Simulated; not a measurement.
# A low-energy model for TiS2 (P-3m1): bands, U and J, part 3 of 3

How strongly is the local Coulomb interaction screened in TiS2 (P-3m1)?

Non-magnetic LDA, then constrained RPA, plane waves, PAW.

So far. Step 3 (Constrained RPA: Ti t2g + anion p, bands v6 to c3 …): On the Ti t2g shell, screening brings the on-site interaction from 16.0 eV down to U = 4.45 eV.

The database entry behind the starting cell is an old determination (1949), so it need not match the best structure at ambient conditions.

**4. Constrained RPA: Ti d + anion p, bands v6 to c5, 6×6×4 mesh, medium accuracy**

Level of this step: constrained RPA on LDA, plane waves, PAW.

The input, input.yaml:

```yaml
crystal:
  lattice:
    - [2.41264834, 0.0, -2.41264834]
    - [-2.41264834, 2.41264834, 0.0]
    - [3.28800978, 3.28800978, 3.28800978]
  atoms:
    - { symbol: Ti, position: [0.0, 0.0, 0.0] }
    - { symbol: S, position: [0.3333333333, 0.6666666667, 0.25] }
    - { symbol: S, position: [0.6666666667, 0.3333333333, 0.75] }
kpoints:
  mp_grid: { grid: [12, 12, 4] }
hamiltonian:
  xc: lda
scf:
  occupations: { method: gaussian, width: 0.08 }
  n_extra_bands: 19
  max_iter: 150
  lower_state_search: "off"
output:
  crpa:
    kmesh: [6, 6, 4]
    target_bands: [v6, c5]
    projections: [{ species: Ti, l: d, shell: 3 }, { species: S, l: p, shell: 3 }]
  local_orbitals:
    kmesh: [6, 6, 4]
    orbitals: [{ species: Ti, l: d, shell: 3 }, { species: S, l: p, shell: 3 }]
    window: { bands: [v6, c5] }
    seedname: lo
```

The run is started by

```
dft run input.yaml --threads 8 --pin off --max-ram 14745MiB --backend cpu --events-out ev --progress --plain --runs-dir out
```

Numbers of over 12 decimals in the logs are rounded to 6 here.

What it wrote:

```text
[...]
Crystal: 3 atoms, lattice volume = 57.417 Å³
Basis set: ecut = 420 eV, 1123 PW (Γ)
Bands: 31, of which v1, the nominal top of the filled ones, is band 12 counted from 1 (11 counted from 0)
Symmetry: 12 space group operations
[...]
k-points: 69 of 576
[...]
SCF iter   1: F=—  HF=-4193.412253 eV  |F-HF|=—  |Δ(HF+E_count)|=         —  Δρ=7.01e-3  dr2=4.26e-2  ethr=1.77e-3  ⟨swp⟩=5.0  Hψ=10076  notcnv=0  defer=421
[...]
SCF iter   7: F=-4193.406062 eV  HF=-4193.406062 eV  |F-HF|=4.03e-8  |Δ(HF+E_count)|=   2.08e-7  Δρ=5.75e-6  dr2=5.04e-8  ethr=4.17e-10  ⟨swp⟩=6.9  Hψ=10430  notcnv=0
SCF 1 converged in 7 iterations: F = -4193.406062 eV  dr2 = 5.04e-8
[...]
cRPA screening: q 1/144
cRPA screening: q 2/144
cRPA screening: q 4/144 (q-point 3)
cRPA screening: q 5/144
cRPA screening: q 7/144 (q-point 6)
cRPA screening: q 9/144 (q-point 7)
cRPA screening: q 11/144 (q-point 8)
cRPA screening: q 13/144 (q-point 9)
cRPA screening: q 15/144 (q-point 10)
cRPA screening: q 17/144 (q-point 11)
cRPA screening: q 19/144 (q-point 12)
[...]
cRPA screening: q 25/144
[...]
cRPA screening: q 139/144 (q-point 84)
cRPA screening: q 141/144 (q-point 85)
cRPA screening: q 142/144 (q-point 86)
cRPA screening: q 144/144 (q-point 87)
SCF converged after 7 iterations
Free energy (F): -4193.406062 eV
[...]
Internal energy: -4193.403856 eV  (E = F + TS)
E sigma→0 (E₀):  -4193.404959 eV
Entropy (-TS):   -0.002206 eV (-0.735 meV/atom)
Fermi energy:    7.549717 eV
[...]
--- Band table (eV; the first three rows and the last of 69) ---
  k-point 0: bands = [... 8 lower, 4.8014, 7.5603, 7.6601, 7.6601, 7.9954, 7.9954, 8.3889, 11.0094, ... 15 higher]
  k-point 1: bands = [... 8 lower, 4.8237, 6.3588, 7.5675, 7.5675, 7.9866, 7.9866, 8.8403, 11.1634, ... 15 higher]
  k-point 2: bands = [... 8 lower, 4.8468, 5.0620, 7.4801, 7.4801, 7.9762, 7.9762, 9.0043, 11.3187, ... 15 higher]
  k-point 68: bands = [... 8 lower, 3.7310, 4.5153, 5.3845, 5.3845, 8.6640, 8.9630, 8.9630, 11.2080, ... 15 higher]
[...]
χ-basis size per q: N_G = 204..221
[...]
Site 0, 3D, 5 of 5 d orbitals (Wannier functions 1, 2, 3, 4, 5; wannier90's mr 1, 2, 3, 4, 5):
      screened: U = 8.7178 eV, U' = 7.7547 eV, J = 0.4677 eV
      screened, to within: U = 1.5e-2 eV, U' = 1.5e-2 eV, J = 6.3e-4 eV
      bare: V = 16.9329 eV, V' = 15.7455 eV, J = 0.5772 eV
    Site 1, 3P, 3 of 3 p orbitals (Wannier functions 6, 7, 8; wannier90's mr 1, 2, 3):
      screened: U = 5.9771 eV, U' = 5.0541 eV, J = 0.4616 eV
      screened, to within: U = 6.4e-3 eV, U' = 6.4e-3 eV, J = 6.6e-4 eV
      bare: V = 12.4410 eV, V' = 11.0750 eV, J = 0.6799 eV
    Site 2, 3P, 3 of 3 p orbitals (Wannier functions 9, 10, 11; wannier90's mr 1, 2, 3):
      screened: U = 5.9771 eV, U' = 5.0541 eV, J = 0.4616 eV
      screened, to within: U = 6.4e-3 eV, U' = 6.4e-3 eV, J = 6.6e-4 eV
      bare: V = 12.4410 eV, V' = 11.0750 eV, J = 0.6799 eV
[...]
```

The job ended after 14 min (8 threads of Arm Neoverse V1, shared host; peak memory 0.79 GiB).

This step gave:

| Property | Result |
| --- | --- |
| U | 8.718 eV |
| U prime (inter-orbital) | 7.755 eV |
| J | 0.4677 eV |
| bare V | 16.93 eV |
| bare J | 0.5772 eV |
| stated bound on U | 0.01417 eV |
| U over bare V | 0.5148 |
| electrons in the window | 12.00 |
| head of the constrained inverse dielectric matrix | 0.4192 |
| least eigenvalue of the projection's overlap | 0.7112 |
| target functions | 11 |
| bands in the sums | 34 |
| r.m.s. miss of the model bands | 0.005736 eV |
| width of the target bands | 9.628 eV |
| weight of the projected orbitals in the window | 0.9479 |

On the Ti d shell, screening brings the on-site interaction from 16.9 eV down to U = 8.72 eV.

Kanamori averages over each shell's functions. Crpa shells, by row:

```
site  element  shell  orbitals  U (eV)  U' (eV)  J (eV)  bare V (eV)  bare V' (eV)  bare J (eV)  bound on U (eV)
   1       Ti     3D         5   8.718    7.755  0.4677        16.93         15.75       0.5772          0.01417
   2        S     3P         3   5.977    5.054  0.4616        12.44         11.07       0.6799         0.006301
   3        S     3P         3   5.977    5.054  0.4616        12.44         11.07       0.6799         0.006301
```

Density-density elements U_iijj, eV. U matrix, by row:

```
   orbital  Ti1 dz2  Ti1 dxz  Ti1 dyz  Ti1 dx2-y2  Ti1 dxy  S2 pz  S2 px  S2 py  S3 pz  S3 px  S3 py
   Ti1 dz2    9.008    7.982    7.982        7.81    7.601  2.422  2.413  2.803  1.224  1.249  1.249
   Ti1 dxz    7.982    8.524    7.536       7.728    7.536  2.365  2.365  2.714  1.229  1.252  1.257
   Ti1 dyz    7.982    7.536    8.524       7.728    7.536  2.543  2.503  2.953  1.229  1.257  1.252
Ti1 dx2-y2     7.81    7.728    7.728       9.008    8.109  2.527  2.537  2.977  1.242  1.271  1.271
   Ti1 dxy    7.601    7.536    7.536       8.109    8.524  2.503  2.543  2.953  1.244  1.273  1.273
     S2 pz    2.422    2.365    2.543       2.527    2.503  5.977  5.054  5.054  1.577  1.688  1.574
     S2 px    2.413    2.365    2.503       2.537    2.543  5.054  5.977  5.054  1.688  1.828  1.688
     S2 py    2.803    2.714    2.953       2.977    2.953  5.054  5.054  5.977  1.574  1.688  1.577
     S3 pz    1.224    1.229    1.229       1.242    1.244  1.577  1.688  1.574  5.977  5.054  5.054
     S3 px    1.249    1.252    1.257       1.271    1.273  1.688  1.828  1.688  5.054  5.977  5.054
     S3 py    1.249    1.257    1.252       1.271    1.273  1.574  1.688  1.577  5.054  5.054  5.977
```

Exchange elements U_ijji, eV. J matrix, by row:

```
   orbital  Ti1 dz2  Ti1 dxz  Ti1 dyz  Ti1 dx2-y2  Ti1 dxy  S2 pz  S2 px  S2 py  S3 pz  S3 px  S3 py
   Ti1 dz2        -    0.378    0.378       0.599    0.557   0.01  0.012   0.04      0      0      0
   Ti1 dxz    0.378        -    0.484       0.497    0.484  0.005  0.005  0.016      0      0      0
   Ti1 dyz    0.378    0.484        -       0.497    0.484  0.041  0.008  0.075      0      0      0
Ti1 dx2-y2    0.599    0.497    0.497           -    0.318  0.027  0.025  0.093      0      0      0
   Ti1 dxy    0.557    0.484    0.484       0.318        -  0.008  0.041  0.075      0  0.001  0.001
     S2 pz     0.01    0.005    0.041       0.027    0.008      -  0.462  0.462  0.001  0.006  0.001
     S2 px    0.012    0.005    0.008       0.025    0.041  0.462      -  0.462  0.006  0.019  0.006
     S2 py     0.04    0.016    0.075       0.093    0.075  0.462  0.462      -  0.001  0.006  0.001
     S3 pz        0        0        0           0        0  0.001  0.006  0.001      -  0.462  0.462
     S3 px        0        0        0           0    0.001  0.006  0.019  0.006  0.462      -  0.462
     S3 py        0        0        0           0    0.001  0.001  0.006  0.001  0.462  0.462      -
```

Projected local orbitals of the target window. The electronic bands at the labelled points (eV, zero at the Fermi level; # counts the bands kept):

```
    point     #3     #4     #5     #6     #7    #8    #9   #10
        Γ  -2.75   0.01   0.11   0.11   0.45  0.45  0.84  3.46
  halfway  -2.90  -2.56  -1.23  -0.78   0.40  1.41  1.55  3.38
        M  -2.91  -2.65  -2.60  -1.56   0.17  1.48  1.88  3.66
  halfway  -2.97  -2.84  -2.60  -2.24   0.87  1.54  1.79  3.15
        K  -4.10  -2.62  -2.62  -2.31   1.09  1.75  1.75  2.95
  halfway  -3.28  -2.60  -1.99  -0.89   0.65  1.51  1.69  2.83
        Γ  -2.75   0.01   0.11   0.11   0.45  0.45  0.84  3.46
  halfway  -2.73  -1.19   0.02   0.02   0.44  0.44  1.29  3.61
        A  -2.70  -2.49  -0.07  -0.07   0.43  0.43  1.45  3.77
  halfway  -2.63  -2.59  -1.35  -1.19   0.38  1.49  1.91  2.85
        L  -2.79  -2.79  -1.22  -1.21  -0.11  1.47  1.85  3.36
  halfway  -2.92  -2.92  -2.14  -1.62   0.55  1.53  1.67  3.15
        H  -3.82  -3.03  -2.17  -2.17   1.11  1.41  1.41  3.66
  halfway  -2.72  -2.33  -2.06  -1.31   0.85  1.17  1.95  3.00
        A  -2.70  -2.49  -0.07  -0.07   0.43  0.43  1.45  3.77
jump to L  -2.79  -2.79  -1.22  -1.21  -0.11  1.47  1.85  3.36
  halfway  -2.88  -2.71  -1.86  -1.38   0.08  1.48  1.86  3.60
        M  -2.91  -2.65  -2.60  -1.56   0.17  1.48  1.88  3.66
jump to H  -3.82  -3.03  -2.17  -2.17   1.11  1.41  1.41  3.66
  halfway  -4.11  -2.62  -2.38  -2.38   1.11  1.56  1.56  3.30
        K  -4.10  -2.62  -2.62  -2.31   1.09  1.75  1.75  2.95
```

The same for Kohn-Sham, solved directly:

```
point     #3     #4     #5     #6     #7    #8    #9   #10
    Γ  -2.75   0.01   0.11   0.11   0.45  0.45  0.84  3.46
    M  -2.91  -2.65  -2.60  -1.56   0.17  1.48  1.88  3.66
    K  -4.10  -2.62  -2.62  -2.31   1.09  1.75  1.75  2.95
    Γ  -2.75   0.01   0.11   0.11   0.45  0.45  0.84  3.46
    A  -2.70  -2.49  -0.07  -0.07   0.43  0.43  1.45  3.77
    L  -2.79  -2.79  -1.22  -1.21  -0.11  1.47  1.85  3.36
    H  -3.82  -3.03  -2.17  -2.17   1.11  1.41  1.41  3.66
    A  -2.70  -2.49  -0.07  -0.07   0.43  0.43  1.45  3.77
    L  -2.79  -2.79  -1.22  -1.21  -0.11  1.47  1.85  3.36
    M  -2.91  -2.65  -2.60  -1.56   0.17  1.48  1.88  3.66
    H  -3.82  -3.03  -2.17  -2.17   1.11  1.41  1.41  3.66
    K  -4.10  -2.62  -2.62  -2.31   1.09  1.75  1.75  2.95
```

Onsite levels, by row:

```
   orbital  level less Fermi level (eV)
   Ti1 dz2                        1.168
   Ti1 dxz                       0.4191
   Ti1 dyz                       0.4191
Ti1 dx2-y2                        1.168
   Ti1 dxy                       0.4191
     S2 pz                       -1.715
     S2 px                       -1.715
     S2 py                       -1.715
     S3 pz                       -1.715
     S3 px                       -1.715
     S3 py                       -1.715
```

Largest distinct elements between sites. Hoppings, by row:

```
      from          to     cell  distance (Å)   t (eV)
   Ti1 dz2       S3 pz   0 0 -1         2.431   -1.651
Ti1 dx2-y2       S2 px   0 -1 0         2.431     1.43
   Ti1 dyz       S3 py   0 0 -1         2.431   0.8843
     S2 px     Ti1 dz2    0 1 0         2.431  -0.8255
     S2 py       S2 pz  -1 -1 0         3.412  -0.5056
     S3 px       S2 px    0 0 0         3.462   0.4661
     S3 px       S2 pz   0 -1 1         3.462    0.444
   Ti1 dxz     Ti1 dxz   -1 0 0         3.412  -0.4133
     S3 px       S3 py    0 1 0         3.412  -0.3051
     S3 px       S3 px    1 0 0         3.412   0.2977
     S2 pz       S3 pz   0 0 -1         3.462   0.2904
Ti1 dx2-y2  Ti1 dx2-y2    0 1 0         3.412  -0.2815
```

**5. The windows together**

Times are wall times on 8 threads of Arm Neoverse V1, shared host, good to a factor of about two.

```
          target  bands  functions  width (eV)  bare V (eV)  U (eV)  U′ (eV)  J (eV)   U/V    time
Ti t2g + anion p  v6–c3          9        7.40        15.96    4.45     3.52    0.46  0.28  10 min
  Ti d + anion p  v6–c5         11        9.63        16.93    8.72     7.75    0.47  0.51  14 min
```

**6. What came out**

```yaml
ti_t2g_anion_p: U 4.45 eV, U′ 3.52 eV, J 0.46 eV, bare V 16.0 eV
ti_d_anion_p: U 8.72 eV, U′ 7.75 eV, J 0.47 eV, bare V 16.9 eV
method: constrained RPA on non-magnetic LDA, 6×6×4 mesh, static; search for lower states off
```

For Ti t2g + anion p, screening cuts the on-site interaction from 15.96 eV to 4.45 eV (28 %), while J goes only from 0.58 eV to 0.46 eV: the monopole is screened far more than the multipoles. U − 2J differs from U′ by +0.01 eV, so the Kanamori relation holds well. With the window Ti d + anion p U becomes 8.72 eV and the bare V 16.93 eV, so U/V goes from 0.28 to 0.51. The parent state is non-magnetic and the interaction static (zero frequency); U depends on the window and the orbitals, so it belongs to this model alone. The bands cross the Fermi level under this constraint, which need not be the crystal's state: magnetic order, correlation or a lattice distortion may open a gap. A window that holds the anion p bands defines a model with explicit ligands; its U belongs to that model and is not the U of DFT+U.

[Paths, hosts, dates, memory and timing lines, banners, echoed tables and standing remarks are left out of the program output.]

[Logs are printed without paths, hosts, clocks, repeated set-up lines and the standing remarks that a program may print on its own settings, such as how far it seeks lower states.]

[Runs of the session that timed out or met a known fault of the program may be left out.]

[Hosts, paths, dates, database ids (printed as entryN), source tags and the programs' standing remarks are cut or masked in the printed files.]
